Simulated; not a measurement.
In doubt: masses and optical values from hybrid runs of this build are listed as unsure, which bears on the screening that GW takes from such a start.

Rows from a G0W0 calculation on ZrO2 (P2_1/c) (G0W0 on HSE06, plane waves, PAW; 4×4×4 mesh, 771 empty bands, screening to 180 eV), in eV. Spin-orbit coupling is left out.

```tsv
row	Σx	Σc	Vxc	Z
A	-9.76	-4.89	-15.12	0.83
B	-10.48	-4.73	-15.72	0.83
C	-25.71	4.03	-21.63	0.78
D	-25.81	4.04	-21.74	0.78
E	-10.59	-5.21	-16.36	0.83
F	-10.90	-4.99	-16.45	0.83
```

**Question.** Which rows are filled states and which are empty ones, and how can one tell?

Filled: C and D. Empty: A, B, E and F. The sign of Σc tells: for a filled state bare exchange, which holds its interaction with itself, lies below Vxc (Σx − Vxc is -4.1 eV or lower here) and screening gives part back as a positive Σc. For an empty state Σx lies above Vxc (+5.2 eV or more) and the Coulomb hole leaves Σc negative.

Wall times in the study that this comes from, which may hold more runs than are used here (ZrO2, 12 atoms), all on 1 × NVIDIA H100 80GB HBM3 (shared by up to 6 runs) with 3 threads of AMD EPYC 7R13 (Zen 3), shared host:

| run | level | k-mesh | cutoff | empty bands | screening cutoff | frequencies | runs | wall time |
| --- | --- | --- | --- | --- | --- | --- | --- | --- |
| SCF and bands | r2SCAN | 4×4×4 | 500 eV | – | – | – | 2 | 13 to 15 s each |
| G0W0 | r2SCAN | 2×2×2 to 4×4×4 | 500 eV to 1050 eV | 126 to 1144 | 54 eV to 234 eV | contour deformation; plasmon pole | 6 | 25 s to 13 min each |
| SCF and bands | HSE06 | 4×4×4 | 420 eV | – | – | – | 1 | 63 s |
| SCF and bands | r2SCAN, spin-orbit | 4×4×4 | 500 eV | – | – | – | 1 | 17 s |
| G0W0 | HSE06 | 4×4×4 | 420 eV | 771 | 180 eV | contour deformation | 1 | 6.5 min |
| SCF and optical response | r2SCAN | 4×4×4 | 500 eV | – | – | – | 1 | 1.8 min |
| dielectric response | r2SCAN | 4×4×4 | 500 eV | – | – | – | 1 | 1.8 min |
| G0W0 (altered settings) | r2SCAN | 2×2×2 | 500 eV | 319 | 100 eV | contour deformation | 1 | 20 s |
| G0W0 | r2SCANh | 2×2×2 | 500 eV | 319 | 100 eV | contour deformation | 1 | 64 s |
| SCF and bands | PBE0 | 4×4×4 | 420 eV | – | – | – | 1 | 78 s |
| SCF and bands | LDA | 4×4×4 | 420 eV | – | – | – | 1 | 13 s |

[Paths, hosts, dates, memory and timing lines, banners, echoed tables and standing remarks are left out of the program output.]

[Logs are printed without paths, hosts, clocks, repeated set-up lines and the standing remarks that a program may print on its own settings, such as how far it seeks lower states.]

[Runs of the session that timed out or met a known fault of the program may be left out.]

[Cells called generated may have been cut or substituted from an entry of the Crystallography Open Database or the Materials Project.]

[Hosts, paths, dates, database ids (printed as entryN), source tags and the programs' standing remarks are cut or masked in the printed files.]
